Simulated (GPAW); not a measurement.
## Energy-loss spectra of Ti at finite momentum

Aim: the loss function of Ti against energy and momentum transfer, as electron energy-loss or inelastic X-ray scattering sees it.

Main program and level: GPAW 26.7.0; DFT, LDA, plane-wave PAW (GPAW data sets), scalar-relativistic, RPA, finite momentum transfer.

### Step 1. Starting point

The structure is hexagonal, space group P6_3/mmc (No. 194). Conventional cell: a = 2.950 Å, b = 2.950 Å, c = 4.680 Å, α = 90.00°, β = 90.00°, γ = 120.00°. Nearest to Ti lie 12 Ti at 2.89 to 2.95 Å.

Structure file:

```cif
data_structure
_symmetry_space_group_name_H-M 'P6_3/mmc'
_symmetry_Int_Tables_number 194
_cell_length_a 2.9500
_cell_length_b 2.9500
_cell_length_c 4.6800
_cell_angle_alpha 90.000
_cell_angle_beta 90.000
_cell_angle_gamma 120.000
_cell_volume 35.27
loop_
_atom_site_label
_atom_site_type_symbol
_atom_site_symmetry_multiplicity
_atom_site_Wyckoff_symbol
_atom_site_fract_x
_atom_site_fract_y
_atom_site_fract_z
_atom_site_occupancy
Ti1 Ti 2 c 0.66667 0.33333 0.75000 1
```

### Step 2. Ground state

The self-consistent density comes first; it also tells whether there is a gap, which decides the occupations and the need for a Drude term.

This step: DFT, LDA, plane-wave PAW (GPAW data sets), scalar-relativistic, ground state (GPAW 26.7.0).

gs.py

```python
from ase import Atoms
from ase.dft.bandgap import bandgap
from gpaw import GPAW, PW, FermiDirac

atoms = Atoms(['Ti', 'Ti'],
              cell=[[2.950000000000, 0.000000000000, 0.000000000000],
                    [-1.475000000000, 2.554774941200, 0.000000000000],
                    [0.000000000000, 0.000000000000, 4.680000000000]],
              scaled_positions=[[0.666666666700, 0.333333333300, 0.750000000000],
                                [0.333333333300, 0.666666666700, 0.250000000000]],
              pbc=[True, True, True])
atoms.calc = GPAW(mode=PW(500), xc='LDA', kpts={'size': (9, 9, 5), 'gamma': True},
                  occupations=FermiDirac(0.05), maxiter=150, txt='gs.txt')
print('energy (eV)', atoms.get_potential_energy())
print('Fermi level (eV)', atoms.calc.get_fermi_level())
print('valence electrons', atoms.calc.get_number_of_electrons())
print('gap (eV)', bandgap(atoms.calc, output=None)[0])
print('direct gap (eV)', bandgap(atoms.calc, direct=True, output=None)[0])
atoms.calc.write('gs.gpw')
```

Launch:

```sh
OMP_NUM_THREADS=1 python gs.py
```

Numbers of over 12 decimals in the logs are rounded to 6 here.

What it wrote:

```text
__  _  _
 | _ |_)|_||  |
 |__||  | ||/\| - 26.7.0

Versions:
  Python: 3.12.14
  ASE:    3.29.0
  Numpy:  2.5.5
  Scipy:  1.18.1
  Libxc:  7.0.0

Input parameters:
  mode=PW(ecut=500.0),
  kpts=MonkhorstPack(size=(9, 9, 5), gamma=True),
  maxiter=150,
  occupations=Occupations(name='fermi-dirac', width=0.05, fixmagmom=False),
  xc=XC(name='LDA')

Diagonalizing LCAO Hamiltonian
Converting LCAO to pw mode

          Ti

[...]
| band index |      eig [eV] | occ [0-2] |
|          0 |       -48.195 |     2.000 |
|        ... |               |           |
|          2 |       -25.110 |     2.000 |
|          3 |       -24.469 |     2.000 |
[...]
|         17 |         9.632 |     0.000 |
|         18 |        11.143 |     0.000 |

No gap
No difference between direct/indirect transitions

--- standard output ---
energy (eV) -14.797342
Fermi level (eV) 8.070102
valence electrons 24.0
gap (eV) 0.0
direct gap (eV) 0.0
[key lines of the parts left out:]
Converged in 9 steps
Free energy:     -14.805337
dipole moment: (0.000000, 0.000000, 0.000000)  # |e|*Ang
```

Elapsed: 11 s, on 1 thread of Arm Neoverse V2, shared host; peak memory 0.15 GiB.

Numbers from this step:

```
energy       : -14.80 eV
Fermi energy : 8.070 eV
electrons    : 24
```

There are states at the Fermi level within the smearing, so the occupations stay smeared.

### Step 3. Bands for the response

At the fixed density, many empty bands are solved on the mesh of the response, since the spectrum sums over them.

This step: DFT, LDA, plane-wave PAW (GPAW data sets), scalar-relativistic, bands at fixed density (GPAW 26.7.0).

nscf.py

```python
from ase.dft.bandgap import bandgap
from gpaw import GPAW, FermiDirac

calc = GPAW('gs.gpw').fixed_density(kpts={'size': (15, 15, 8), 'gamma': True}, nbands=46, convergence={'bands': 40},
                                    occupations=FermiDirac(0.05), txt='nscf.txt')
print('gap (eV)', bandgap(calc, output=None)[0])
print('direct gap (eV)', bandgap(calc, direct=True, output=None)[0])
print('top band over the Fermi level (eV)', min(calc.get_eigenvalues(kpt=k)[39] for k in range(len(calc.get_ibz_k_points()))) - calc.get_fermi_level())
calc.write('full.gpw', mode='all')
```

Launch:

```sh
OMP_NUM_THREADS=1 python nscf.py
```

What it wrote:

```text
Diagonalizing LCAO Hamiltonian
Converting LCAO to pw mode
convergence criteria:
- Maximum integral of absolute [eigenst]ate change: 4e-08 eV^2 / valence electron
maximum number of iterations: 150

SCF iterations
|iter     |      energy | eigst |  dens |
|iter:   1||             | +3.29 |       |
|iter:   2||             | +1.84 |       |
|iter:   3||             | +0.83 |       |
[...]
|iter:  10||             | -6.53 |       |
|iter:  11||             | -7.35 |       |
|iter:  12||             | -8.02c|       |
SCF steps: 12
  __  _  _
 | _ |_)|_||  |
 |__||  | ||/\| - 26.7.0

Versions:
  Python: 3.12.14
  ASE:    3.29.0
  Numpy:  2.5.5
  Scipy:  1.18.1
  Libxc:  7.0.0

Input parameters:
  mode=PW(ecut=500.0),
  convergence={'bands': 40},
  gpts=array([16, 16, 25]),
  kpts=MonkhorstPack(size=(15, 15, 8), gamma=True),
  maxiter=150,
  nbands=46,
  occupations=Occupations(name='fermi-dirac', width=0.05, fixmagmom=False),
  parallel={},
  xc=XC(name='LDA')

--- standard output ---
gap (eV) 0.0
direct gap (eV) 0.0
top band over the Fermi level (eV) 31.410757
```

Wall time 1.8 min (1 thread); peak memory 0.3 GiB.

### Step 4. Loss at finite momentum

The inverse dielectric function at finite momentum is what electrons and inelastic X-rays measure.

This step: DFT, LDA, plane-wave PAW (GPAW data sets), scalar-relativistic, RPA, finite momentum transfer (GPAW 26.7.0).

eels.py

```python
import numpy as np
from gpaw.response.df import DielectricFunction

df = DielectricFunction('full.gpw', frequencies={'type': 'nonlinear', 'domega0': 0.03, 'omega2': 8},
                        ecut=50,
                        eta=0.15,
                        nbands=40,
                        txt='df.txt')
for i, q_c in enumerate([[0.0666666667, 0.0000000000, 0.0000000000], [0.1333333333, 0.0000000000, 0.0000000000], [0.2000000000, 0.0000000000, 0.0000000000], [0.2666666667, 0.0000000000, 0.0000000000], [0.3333333333, 0.0000000000, 0.0000000000], [0.4000000000, 0.0000000000, 0.0000000000]]):
    df.get_eels_spectrum(xc='RPA', q_c=np.array(q_c), filename=f'eels_{i}.csv')
```

Launch:

```sh
OMP_NUM_THREADS=1 python eels.py
```

What it wrote:

```text
Using integrator: PointIntegrator
NonLinearFrequencyDescriptor(from 0.000 to 94.979 eV, 536 points)
Nonperiodic BCs:  [False False False]
Using integrator: PointIntegrator
NonLinearFrequencyDescriptor(from 0.000 to 94.979 eV, 536 points)
Nonperiodic BCs:  [False False False]
Using integrator: PointIntegrator

Calculating chi0 body with:
    Ground state adapter containing:
    Number of spins: 1
    Number of kpoints: 1800
    Number of irreducible kpoints: 192
    Number of completely occupied states: 10
    Number of partially occupied states: 16

    Linear response parametrization:
    q_c: [0.0666666667, 0.0, 0.0]
    Number of frequency points: 536
    Planewave cutoff: 50.0
    Number of bands: 40
    Number of planewaves: 29
    Broadening (eta): 0.15

Integrating chi0 body.

Symmetries of q_c:
    Direct symmetries (Uq -> q): 2
    Indirect symmetries (TUq -> q): 0
In total 2 allowed symmetries.

960 groups of equivalent kpoints. 46.666667% reduction.

Integral kind: spectral function
```

Run time: 3.5 min. Hardware: 1 thread; peak memory 0.22 GiB.

Numbers from this step:

| Quantity | Value |
| --- | --- |
| centre of weight of the strongest loss peak in the window | 17.78 eV |

The loss function −Im 1/ε(q,E) has structure finer than the step of the table below, so its rows give means over 2 eV, whole bins alone (the curve runs from 0 to 31.3 eV). Peaks (eV: height): q = 0.16 Å⁻¹ 8.7: 0.725, 18.2: 2.55; q = 0.33 Å⁻¹ 17.8: 2.33; q = 0.49 Å⁻¹ 17.7: 2.07; q = 0.66 Å⁻¹ 8.2: 0.597, 17.8: 1.78, 20.6: 1.70; q = 0.82 Å⁻¹ 8.3: 0.664, 17.9: 1.59, 20.7: 1.65.

The momentum lies along (0.87, 0.50, 0.00); shown as far as the bands summed reach, 31 eV; sum at mesh points, not converged in k. The loss function −Im 1/ε(q,E) by energy loss; means over each step:

```csv
energy loss (eV),q = 0.16 Å⁻¹,q = 0.33 Å⁻¹,q = 0.49 Å⁻¹,q = 0.66 Å⁻¹,q = 0.82 Å⁻¹,q = 0.98 Å⁻¹
2,0.0372,0.0381,0.0397,0.0427,0.0473,0.0547
4,0.0627,0.0694,0.0778,0.0880,0.103,0.120
6,0.184,0.178,0.171,0.165,0.161,0.157
8,0.375,0.388,0.418,0.452,0.470,0.450
10,0.374,0.378,0.378,0.376,0.374,0.365
12,0.524,0.525,0.499,0.450,0.419,0.403
14,0.873,0.828,0.789,0.728,0.639,0.542
16,1.67,1.55,1.38,1.22,1.06,0.911
18,2.30,2.15,1.91,1.65,1.43,1.25
20,1.48,1.56,1.65,1.63,1.47,1.21
22,0.678,0.707,0.756,0.840,0.938,0.944
24,0.277,0.311,0.356,0.418,0.490,0.530
26,0.183,0.195,0.230,0.281,0.347,0.390
28,0.122,0.126,0.138,0.160,0.199,0.225
30,0.0815,0.0854,0.0888,0.0984,0.119,0.133
```

### Step 5. Summary of results

```json
{"centre of weight of the strongest loss peak in the window (loss at finite momentum, q = 0.16 per Å)": "17.8 eV"}
```

In words: At q = 0.16 Å⁻¹ the loss function has distinct maxima near 8.7 eV and 18.1 eV. Loss at finite momentum: the centre of weight of the main loss peak, taken over the points above half height, moves from 17.8 eV at q = 0.16 Å⁻¹ to 18.6 eV at 0.66 Å⁻¹. Heights and fine structure depend on the k-mesh and the broadening typed. The window ends at 31 eV, and stronger loss can lie above it. 

[Machine, clock and banner lines and Python warnings are left out of the logs.]

[Logs are printed without paths, hosts, clocks, repeated set-up lines and the standing remarks that a program may print on its own settings, such as how far it seeks lower states.]

[Hosts, paths, dates, database ids (printed as entryN), source tags and the programs' standing remarks are cut or masked in the printed files.]
